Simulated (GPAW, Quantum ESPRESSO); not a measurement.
# Near-edge structure at the Mn K edge of MnSe (F-43m), part 3 of 3

Aim: the near-edge shape at the Mn K edge of MnSe (F-43m), and what the core hole does to it.

Quantum ESPRESSO 7.5; X-ray absorption near-edge structure, plane-wave PAW LDA, one-electron final states by a Lanczos continued fraction.

So far. Step 8 (Spectrum with XCH, Mn atom 2): Main maxima below 30 eV (height): 7.0 eV (1.49), 13.6 eV (1.39), 15.8 eV (1.43), 18.7 eV (1.38), 26.0 eV (1.29) and 29.1 eV (1.39).  Step 8 (Spectrum with XCH, Mn atom 2): The total-energy difference is 6546.64 eV. One term is added: -25.71 eV, since the hole is spin-paired here and a spin-polarised one costs that much less in the free atom (computed apart). The photon energy is then 6520.93 eV. The tabulated edge of the element is 6539 eV.

The database entry behind the starting cell is an old determination (1938), so it need not match the best structure at ambient conditions.

## 9. Another broadening

The final state's lifetime shortens with energy, so measured features broaden above the edge; the saved Lanczos coefficients are redrawn with a width that grows.

Contents of xspectra_plot.in:

```
&input_xspectra
   calculation='xanes_dipole', edge='K'
   prefix='x', outdir='tmp', xiabs=2, xe0=5.1076
   xonly_plot=.true., x_save_file='xanes.sav'
   xniter=3000, xcheck_conv=20, xerror=0.005
   xcoordcrys=.false., xepsilon(1)=1, xepsilon(2)=0, xepsilon(3)=0
/
&plot
   xnepoint=285, xemin=-10, xemax=45, terminator=.true., cut_occ_states=.true.
   gamma_mode='variable', gamma_energy(1)=4, gamma_energy(2)=25, gamma_value(1)=0.58, gamma_value(2)=4
/
&pseudos
   filecore='../Mn.wfc'
/
&cut_occ
   cut_desmooth=0.1, cut_stepl=0.05, cut_stepu=0.05, cut_ierror=1e-5
/
4 4 4 0 0 0
```

On the command line:

```console
$ OMP_NUM_THREADS=1 xspectra.x -in xspectra_plot.in > xspectra_plot.out
```

The log of the run:

```text
     [... banner and references ...]
Reading input_file
     -------------------------------------------------------------------------

     calculation: xanes_dipole

     xonly_plot: TRUE
        => only the spectrum plot

     main plot parameters:
        cut_occ_states: TRUE
        gamma_mode:  variable
        -> first, constant up to point ( 4.00, 0.58) [eV]
        -> then, linear up to point (25.00, 4.00) [eV]
        -> finally, constant up to xemax
        xemin [eV]: -10.00
        xemax [eV]:  45.00
        xnepoint:  285
[...]
xemin [eV]: -10.00
        xemax [eV]:  45.00
        xnepoint:  285
        energy-dependent broadening parameter:
         -> first, constant up to point ( 4.00, 0.58) [eV]
         -> then, linear up to point (25.00, 4.00) [eV]
         -> finally, constant up to xemax
        Core level energy [eV]:  -6539.
         (from electron binding energy of neutral atoms in X-ray data booklet)

     Cross-section successfully written in xanes.dat

     -------------------------------------------------------------------------
                                END JOB XSpectra
     -------------------------------------------------------------------------
[key lines of the parts left out:]
Fermi level [eV]:   5.4549
```

Run time: 1.6 s. Hardware: 1 MPI rank of Arm Neoverse V1, shared host; peak memory 0.04 GiB.

With a Lorentzian half width 0.58 eV up to 4 eV, rising linearly to 4 eV at 25 eV, the maxima are 7.0 eV (1.34) and 15.2 eV (1.30).

## 10. Quadrupole spectrum with XCH, Mn atom 2

Pre-edge features of transition metals can come from s→d transitions, which the dipole operator misses, so the quadrupole term is computed on the same field.

Changed against the first core-hole run: operator from dipole to quadrupole.

Contents of xspectra.in:

```
&input_xspectra
   calculation='xanes_quadrupole', edge='K'
   prefix='x', outdir='tmp', xiabs=2, xe0=5.1076
   xonly_plot=.false., x_save_file='xanes.sav'
   xniter=3000, xcheck_conv=20, xerror=0.005
   xcoordcrys=.false., xepsilon(1)=1, xepsilon(2)=0, xepsilon(3)=0
   xkvec(1)=0, xkvec(2)=1, xkvec(3)=0
/
&plot
   xnepoint=156, xemin=-8, xemax=22, terminator=.true., cut_occ_states=.true.
   xgamma=0.58
/
&pseudos
   filecore='../Mn.wfc'
/
&cut_occ
   cut_desmooth=0.1, cut_stepl=0.05, cut_stepu=0.05, cut_ierror=1e-5
/
4 4 4 0 0 0
```

On the command line:

```console
$ OMP_NUM_THREADS=1 mpirun --oversubscribe --bind-to none -np 4 xspectra.x -nk 4 -in xspectra.in > xspectra.out
```

The log of the run:

```text
     [... banner and references ...]
Reading input_file

     calculation: xanes_qyadrupole

     xepsilon  [cartesian coordinates]:   1.000000   0.000000   0.000000

     xonly_plot: FALSE
        => complete calculation: Lanczos + spectrum plot

     filecore (core-wavefunction file): ../Mn.wfc

     main plot parameters:
        cut_occ_states: TRUE
        gamma_mode:  constant
        -> using xgamma [eV]:  0.58
        xemin [eV]:  -8.00
        xemax [eV]:  22.00
        xnepoint:  156
        xe0 [eV]:   5.107600 (energy zero read in input file)

[...]
Results of STEP 1 successfully written in x_save_file
     x_save_file name:
     ->  xanes.sav
     x_save_file version:  2

     ... End STEP 1 ...

     ... Begin STEP 2 ...

     The spectrum is calculated using the following parameters:
        xe0 [eV]:    5.1076
        the occupied states are elimintate from the spectrum
        xemin [eV]:  -8.00
        xemax [eV]:  22.00
        xnepoint:  156
        constant broadening parameter [eV]:    0.580
        Core level energy [eV]:  -6539.
         (from electron binding energy of neutral atoms in X-ray data booklet)

     Cross-section successfully written in xanes.dat

     ... End STEP 2 ...

                                END JOB XSpectra
```

Elapsed: 2.5 min, on 4 MPI ranks; peak memory 0.24 GiB; 10 min of CPU time.

Dipole and quadrupole parts on one scale (eps x, k y):

```csv
E (eV),dipole,quadrupole × 20
-3.0,0.03,0.01
-2.0,0.04,0.03
-1.0,0.06,0.07
0.0,0.13,0.28
1.0,0.21,0.28
2.0,0.25,0.13
3.0,0.31,0.06
4.0,0.52,0.04
5.0,0.69,0.04
6.0,1.10,0.04
7.0,1.49,0.04
8.0,1.17,0.03
9.0,1.02,0.03
10.0,1.22,0.03
11.0,1.07,0.02
12.0,1.03,0.02
13.0,1.24,0.03
14.0,1.37,0.03
15.0,1.41,0.03
16.0,1.41,0.03
17.0,1.24,0.03
18.0,1.26,0.03
19.0,1.34,0.03
20.0,1.15,0.03
21.0,1.05,0.03
22.0,1.26,0.03
```

## 11. What the core hole does

Both curves are counted from their own zero, so only the shift of weight within the empty states shows.

```csv
E (eV),no hole,XCH
-2.0,0.04,0.04
-1.0,0.06,0.06
0.0,0.12,0.13
1.0,0.21,0.21
2.0,0.30,0.25
3.0,0.38,0.31
4.0,0.53,0.52
5.0,0.73,0.69
6.0,1.17,1.10
7.0,1.42,1.49
8.0,1.17,1.17
9.0,1.00,1.02
10.0,1.21,1.22
11.0,1.13,1.07
12.0,1.04,1.03
13.0,1.07,1.24
14.0,1.57,1.37
15.0,1.48,1.41
16.0,1.11,1.41
17.0,1.29,1.24
18.0,1.53,1.26
19.0,1.09,1.34
20.0,1.05,1.15
21.0,1.27,1.05
22.0,1.18,1.26
23.0,1.10,1.24
24.0,1.15,1.10
25.0,1.19,1.04
26.0,1.16,1.29
27.0,1.16,1.19
28.0,1.24,1.18
29.0,1.26,1.39
30.0,1.31,1.31
31.0,1.21,1.21
32.0,1.05,1.05
```

With each curve scaled to its own mean, the area from −2 to 6 eV with the hole is 2.7 against 2.9, and the centre of weight from −1 to 20 eV moves by +0.1 eV (first and strongest maxima below 20 eV: 6.8 eV (1.43), 14.4 eV (1.64) and 17.7 eV (1.55) without the hole, 7.0 eV (1.49), 13.6 eV (1.39) and 15.8 eV (1.43) with it), a small effect on these measures.

## 12. Runs not followed above

These runs aren't followed: redraws of a spectrum that repeat one shown, runs with a planted fault or a state judged unsound, or a program's part that gave no sound spectrum.

| program | step | status |
| --- | --- | --- |
| GPAW | ground state | converged |
| GPAW | no core hole | converged |
| GPAW | supercell ground state | converged |
| GPAW | spectrum with XCH | not converged |
| GPAW | edge energy | not converged |

## 13. Results

| Property | Result |
| --- | --- |
| absorber and edge | Mn K, atom 2 of the ground-state input (counted from 1) |
| surroundings | 4 Se at 2.52 Å (tetrahedral, site symmetry -43m) |
| highest intensity below 24 eV | 7.0 eV above the zero, height 1.49 |
| photon energy of the zero, with the added terms | 6520.9 eV (raw 6546.6 eV; LDA puts this hole about 15 eV below PBE, itself good to a few eV) |

In words: The Mn K edge of atom 2, with 4 Se at 2.52 Å (tetrahedral, site symmetry -43m), has its highest intensity of the first 24 eV at 7.0 eV above the zero, near 6528 eV in photon energy (LDA puts this hole about 15 eV below PBE, itself good to a few eV), 1.5 times the mean level of the first 20 eV (Lorentzian half width 0.58 eV). With each curve scaled to its own mean, the area from −2 to 6 eV with the hole is 2.7 against 2.9, and the centre of weight from −1 to 20 eV moves by +0.1 eV (first and strongest maxima below 20 eV: 6.8 eV (1.43), 14.4 eV (1.64) and 17.7 eV (1.55) without the hole, 7.0 eV (1.49), 13.6 eV (1.39) and 15.8 eV (1.43) with it), a small effect on these measures. The quadrupole part peaks at 0.5 eV with 1.7 % of the dipole spectrum's mean level. The same cell was also set up in GPAW; that part failed, was judged unsound or used a data set known to give false states; its runs are listed without their results. 2 further runs of this session are left out of this account as redundant. The unit cell's mesh shows no gap over 0.35 eV. That is right for a metallic compound; for a small-gap or correlated insulator it would be the fault of the functional or of the assumed magnetic order, and the hole would be screened too well. Quadrupole 1s→3d transitions, which feed the pre-edge, are not in the dipole spectrum. The spins start ferromagnetically in a simple order, which needn't be the measured one; gap and edge can depend on it. The holes are only 5.8 Å apart, so the shape is probably not converged with cell size; no larger cell was run here. Lifetime broadening is put in by hand, and intensities beyond about 20 eV depend on it and on the partial waves. The structure is a published determination, not relaxed.

[Banner, clock and machine lines of the logs are left out without a mark of their own.]

[Logs are printed without paths, hosts, clocks, repeated set-up lines and the standing remarks that a program may print on its own settings, such as how far it seeks lower states.]

[Hosts, paths, dates, database ids (printed as entryN), source tags and the programs' standing remarks are cut or masked in the printed files.]

[Lists of maxima count a maximum above −3 eV only where it reaches 4 % of the highest in the window and stands out from its surroundings by 2 % of it (1.5 % where it reaches 55 %); shoulders and weaker maxima are passed over, and of the rest the first, up to two pre-edge ones and the few strongest are named.]
